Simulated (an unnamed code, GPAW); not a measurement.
**Polarisability and absorbance of two-dimensional AsN (model structure)**

A sheet has no bulk dielectric constant, so the results for AsN (model structure) are given per area. The structure is a model built here, which may or may not match a known phase. The cell is first relaxed with the unnamed code.

Method: DFT, RPBE, plane-wave PAW (GPAW data sets), scalar-relativistic, RPA, optical limit, in GPAW 26.7.0.

Report form: the programs' logs are mostly left out.

## (1) Starting point

The cell holds 2 atoms: 1 As and 1 N. Cell: a = 3.157 Å, b = 3.157 Å, c = 25.879 Å, α = 90.0°, β = 90.0°, γ = 60.0°. All P replaced by N in a single layer of AsP. Vacuum lies along c. The height across the vacuum is the one that the program set for its solve, not the one typed.

As a file:

```cif
data_structure
_symmetry_space_group_name_H-M 'P 1'
_symmetry_Int_Tables_number 1
_cell_length_a 3.1569
_cell_length_b 3.1569
_cell_length_c 25.8793
_cell_angle_alpha 90.000
_cell_angle_beta 90.000
_cell_angle_gamma 60.000
_cell_volume 223.36
loop_
_atom_site_label
_atom_site_type_symbol
_atom_site_fract_x
_atom_site_fract_y
_atom_site_fract_z
_atom_site_occupancy
As1 As 0.66667 0.66667 0.35266 1
N2 N 0.00000 0.00000 0.31249 1
```

## (2) Relaxation

The structure was built or cut out here, so it is relaxed before any spectrum is computed.

This step: DFT, RPBE, plane-wave PAW, default files, scalar-relativistic, relaxation (unnamed code).

The input, input.yaml:

```yaml
crystal:
  lattice:
    - [3.1569344921, -2.9e-09, 0.0]
    - [1.5784672485, 2.7339854668, 0.0]
    - [0.0, 0.0, 17.21363121]
  atoms:
    - { symbol: As, position: [0.6666666667, 0.6666666667, 0.53019821] }
    - { symbol: "N", position: [0.0, 0.0, 0.46980179] }
  periodic: [true, true, false]
kpoints:
  mp_grid: { grid: [8, 8, 1] }
scf:
  occupations: { method: fermi_dirac, width: 0.05 }
hamiltonian:
  xc: rpbe
output:
  forces: true
  stress: true
  write_density: true
  write_potential: true
  elf: true
  volumetric_format: npy
relax:
  f_tol: 0.02
  max_steps: 50
  cell: {}
```

The run is started by

```
dft run input.yaml --threads 1 --pin off --max-ram 4096MiB --backend cpu --events-out ev --progress --plain --runs-dir out
```

It took 27 s on 1 thread of Arm Neoverse V1, shared host; peak memory 0.39 GiB.

With the open boundary the program solves in a cell lengthened to 25.9 Å along the normal; volumes below are of that cell.

Step by step:

```csv
step,energy less that of the first step (eV),largest force component (eV/Å),volume (Å³)
1,0.0000,1.5592,223.36
2,-0.1979,0.5666,212.67
3,-0.2499,0.1532,194.86
4,-0.2607,0.0104,201.32
5,-0.2612,0.0007,200.51
6*,-0.2582,0.0004,200.51
7,-0.2583,0.0014,200.21
8*,-0.2583,0.0014,200.21
```

Relaxation steps marked * repeat the geometry before them on a plane-wave basis chosen anew for their cell, so energy and pressure can jump there.

Forces are held to the 6 operations that the run works with; a distortion that breaks them can't arise in this run.

```csv
cell as run,before,after,change
a (Å),3.157,2.989,-5.3 %
b (Å),3.157,2.989,-5.3 %
```

The atoms that moved most (Å, along periodic axes as changes of fractional coordinates times the final cell, across vacuum about the mean position):

```csv
atom,dx,dy,dz,length
As1,0.000,0.000,-0.042,0.042
N2,0.000,0.000,0.042,0.042
```

Final coordinates:

```xyz
2
Lattice="2.9888 0.0000 0.0000 1.4944 2.5884 0.0000 0.0000 0.0000 25.8793" Properties=species:S:1:pos:R:3
As    2.9888    1.7256    9.0850
N     0.0000    0.0000    8.1286
```

The relaxation ends with a largest force component of 0.0014 eV/Å.

## (3) Ground state

The self-consistent density comes first; it also tells whether there is a gap, which decides the occupations and the need for a Drude term.

This step: DFT, RPBE, plane-wave PAW (GPAW data sets), scalar-relativistic, ground state (GPAW 26.7.0).

The cell differs from the one that the last finished run ended in (c 25.879 → 17.214 Å).

The input, gs.py:

```python
from ase import Atoms
from ase.dft.bandgap import bandgap
from gpaw import GPAW, PW, FermiDirac

atoms = Atoms(['As', 'N'],
              cell=[[2.988809006909, -0.000000002707, 0.000000000000],
                    [1.494404505798, 2.588384525689, 0.000000000000],
                    [0.000000000000, 0.000000000000, 17.213631210000]],
              scaled_positions=[[0.666666666667, 0.666666666667, 0.527780197000],
                                [0.000000000000, 0.000000000000, 0.472219803000]],
              pbc=[True, True, False])
atoms.calc = GPAW(mode=PW(500), xc='RPBE', kpts={'size': (9, 9, 1), 'gamma': True},
                  occupations=FermiDirac(0.05), maxiter=150, txt='gs.txt')
print('energy (eV)', atoms.get_potential_energy())
print('Fermi level (eV)', atoms.calc.get_fermi_level())
print('valence electrons', atoms.calc.get_number_of_electrons())
print('gap (eV)', bandgap(atoms.calc, output=None)[0])
print('direct gap (eV)', bandgap(atoms.calc, direct=True, output=None)[0])
atoms.calc.write('gs.gpw')
```

The run is started by

```
OMP_NUM_THREADS=1 python gs.py
```

Numbers from this step:

| Quantity | Value |
| --- | --- |
| energy | -10.58 eV |
| Fermi energy | -2.767 eV |
| gap on the k-mesh | 2.016 eV |
| direct gap on the mesh | 2.576 eV |
| electrons | 10 |

There is a gap, 2.02 eV on this mesh (points off the mesh can give less), so no carriers' term is needed.

## (4) Bands for the response

At the fixed density, many empty bands are solved on the mesh of the response, since the spectrum sums over them.

This step: DFT, RPBE, plane-wave PAW (GPAW data sets), scalar-relativistic, bands at fixed density (GPAW 26.7.0).

The input, nscf.py:

```python
from ase.dft.bandgap import bandgap
from gpaw import GPAW, FermiDirac

calc = GPAW('gs.gpw').fixed_density(kpts={'size': (24, 24, 1), 'gamma': True}, nbands=36, convergence={'bands': 30},
                                    occupations=FermiDirac(0.001), txt='nscf.txt')
print('gap (eV)', bandgap(calc, output=None)[0])
print('direct gap (eV)', bandgap(calc, direct=True, output=None)[0])
print('top band over the Fermi level (eV)', min(calc.get_eigenvalues(kpt=k)[29] for k in range(len(calc.get_ibz_k_points()))) - calc.get_fermi_level())
calc.write('full.gpw', mode='all')
```

The run is started by

```
OMP_NUM_THREADS=1 python nscf.py
```

Read-outs, printed or worked out from the files:

* gap on the k-mesh: 1.968 eV

## (5) Dielectric function, RPA

Local fields let the induced charge screen the field inside the cell, which as a rule lowers ε, most along directions where the density is uneven.

This step: DFT, RPBE, plane-wave PAW (GPAW data sets), scalar-relativistic, RPA, optical limit (GPAW 26.7.0).

The input, df.py:

```python
from gpaw.response.df import DielectricFunction

df = DielectricFunction('full.gpw', frequencies={'type': 'nonlinear', 'domega0': 0.03, 'omega2': 8},
                        ecut=30,
                        eta=0.1,
                        nbands=30,
                        truncation='2D',
                        txt='df.txt')
for direction in ['x', 'z']:
    df.get_polarizability(xc='RPA', direction=direction, filename=f'df_{direction}.csv')
```

The run is started by

```
OMP_NUM_THREADS=1 python df.py
```

This step gave:

- static polarisability along x: 2.479 Å
- strongest absorbance peak: 5.699 eV
- peak absorbance: 19.61 %

Some rows of df_x.csv (energy; Re and Im without local fields; Re and Im with them):

```text
0.000000, 2.693153, 0.000000, 2.478918, 0.000000
0.460735, 2.720684, 0.012181, 2.503165, 0.010723
0.943989, 2.815069, 0.027835, 2.586154, 0.024442
1.451455, 3.014627, 0.053861, 2.760955, 0.047054
1.984998, 3.440312, 0.120771, 3.131067, 0.104470
2.546682, 4.734967, 1.001188, 4.244143, 0.846114
3.138794, 3.459661, 2.017355, 3.142033, 1.722391
3.763875, 3.121047, 3.732676, 3.209202, 3.010291
4.424758, 1.890106, 1.354976, 1.730372, 1.370838
5.124608, 5.646921, 3.263999, 4.912676, 2.972294
5.866977, -0.458004, 6.305390, -0.205039, 5.619645
6.655862, -2.111377, 3.398424, -1.383057, 3.181742
7.495775, -1.857368, 1.885285, -1.563665, 2.023856
8.391833, -1.423170, 1.277811, -1.395264, 1.407887
9.349861, -1.399723, 1.033796, -1.330945, 1.055608
10.376517, -1.057091, 0.661294, -1.007447, 0.706576
11.479449, -0.770092, 0.564153, -0.721753, 0.586952
12.667487, -0.737314, 0.413460, -0.691468, 0.432108
13.950874, -0.458947, 0.368210, -0.428813, 0.363943
15.341572, -0.470147, 0.324104, -0.420113, 0.326780
16.853625, -0.420389, 0.243217, -0.395211, 0.254716
```

Values under the direct gap are tails of Lorentzian lines. Table of absorbance of the free sheet, E ∥ x by photon energy; read off at these points:

photon energy (eV), absorbance of the free sheet, E ∥ x (%) and a bar:
```
     0.00        0.0 
     0.50        0.0 
     1.00        0.0 
     1.50        0.0 
     2.00        0.1 
     2.50        1.0 ##
     3.00        3.7 ######
     3.50        4.3 #######
     4.00        8.5 #############
     4.07        8.8 ##############
     4.50        3.8 ######
     5.00        5.7 #########
     5.50       17.5 ###########################
     5.71       19.5 ##############################
     6.00       15.9 ########################
     6.50       12.8 ####################
     7.00       11.2 #################
     7.50        8.8 ##############
     8.00        8.3 #############
     8.50        6.4 ##########
     9.00        8.9 ##############
     9.50        5.4 ########
    10.00        5.5 ########
    10.50        4.4 #######
    11.00        4.3 #######
    11.50        4.2 ######
    12.00        3.0 #####
    12.50        3.7 ######
    13.00        3.1 #####
    13.50        2.4 ####
    14.00        3.3 #####
    14.50        3.3 #####
    15.00        3.2 #####
    15.50        3.6 ######
    16.00        3.3 #####
    16.50        2.4 ####
    17.00        2.9 ####
    17.50        2.8 ####
```

The Im polarisability per area has structure finer than the step of the table below, so its rows give means over 1 eV, whole bins alone (the curve runs from 0 to 17.9 eV). Peaks (eV: height): E ∥ x 4.1: 3.76, 5.7: 6.78; E ∥ z 3.8: 0.0389, 7.0: 0.103, 8.6: 0.0930, 10.8: 0.0837, 13.4: 0.200, 14.8: 0.215, 16.7: 0.203.

Values under the direct gap are tails of Lorentzian lines. Table of Im polarisability per area by photon energy; means over each step:

```csv
photon energy (eV),E ∥ x (Å),E ∥ z (Å)
1,0.0278,3.5e-4
2,0.158,0.00114
3,1.73,0.0121
4,2.62,0.0210
5,2.87,0.0189
6,5.17,0.0570
7,2.83,0.0878
8,1.73,0.0766
9,1.31,0.0845
10,0.849,0.0615
11,0.660,0.0626
12,0.503,0.0675
13,0.374,0.128
14,0.364,0.142
15,0.346,0.186
16,0.326,0.164
17,0.255,0.180
```

Re polarisability per area against photon energy:

```csv
photon energy (eV),E ∥ x (Å),E ∥ z (Å)
0.0,2.48,0.236
0.5,2.51,0.237
1.0,2.60,0.238
1.5,2.78,0.240
2.0,3.15,0.244
2.5,4.13,0.251
3.0,3.35,0.257
3.5,3.41,0.258
4.0,2.26,0.237
4.5,2.05,0.254
5.0,4.42,0.280
5.5,2.63,0.278
6.0,-0.956,0.296
6.5,-1.51,0.263
7.0,-1.47,0.273
7.5,-1.56,0.244
8.0,-1.13,0.232
8.5,-1.24,0.258
9.0,-1.11,0.227
9.5,-1.17,0.226
10.0,-0.873,0.229
10.5,-0.887,0.253
11.0,-0.965,0.241
11.5,-0.726,0.273
12.0,-0.781,0.288
12.5,-0.681,0.308
13.0,-0.641,0.329
13.5,-0.525,0.271
14.0,-0.426,0.280
14.5,-0.490,0.334
15.0,-0.474,0.241
15.5,-0.402,0.249
16.0,-0.525,0.282
16.5,-0.458,0.270
17.0,-0.410,0.261
17.5,-0.428,0.295
```

## (6) Summary of results

```json
{
 "static polarisability along x": "2.48 Å",
 "strongest absorbance peak": "5.70 eV",
 "peak absorbance": "19.6 %"
}
```

In words: At this level (RPBE, RPA) the AsN sheet has a static in-plane polarisability of 2.48 Å and absorbs 0.3 % of green light at normal incidence. In the base run the highest peak of the absorbance is 19.6 % of normally incident light, at 5.70 eV (E ∥ x, up to 18 eV). On the mesh the gap is 1.97 eV and the least direct gap 2.58 eV, so on this mesh the band edges lie at different points. Excitons and phonon-assisted transitions are missing; RPBE gaps are as a rule too small, which pulls the onset down and the polarisability up. The sum runs over mesh points, so small or evenly spaced maxima can still be ripples of the mesh. The curves end at 18 eV, about where the summed bands run out. GPAW gives the polarisability directly, with the Coulomb interaction cut off across the sheet.

[Machine, clock and banner lines and Python warnings are left out of the logs.]

[Logs are printed without paths, hosts, clocks, repeated set-up lines and the standing remarks that a program may print on its own settings, such as how far it seeks lower states.]

[Hosts, paths, dates, database ids (printed as entryN), source tags and the programs' standing remarks are cut or masked in the printed files.]
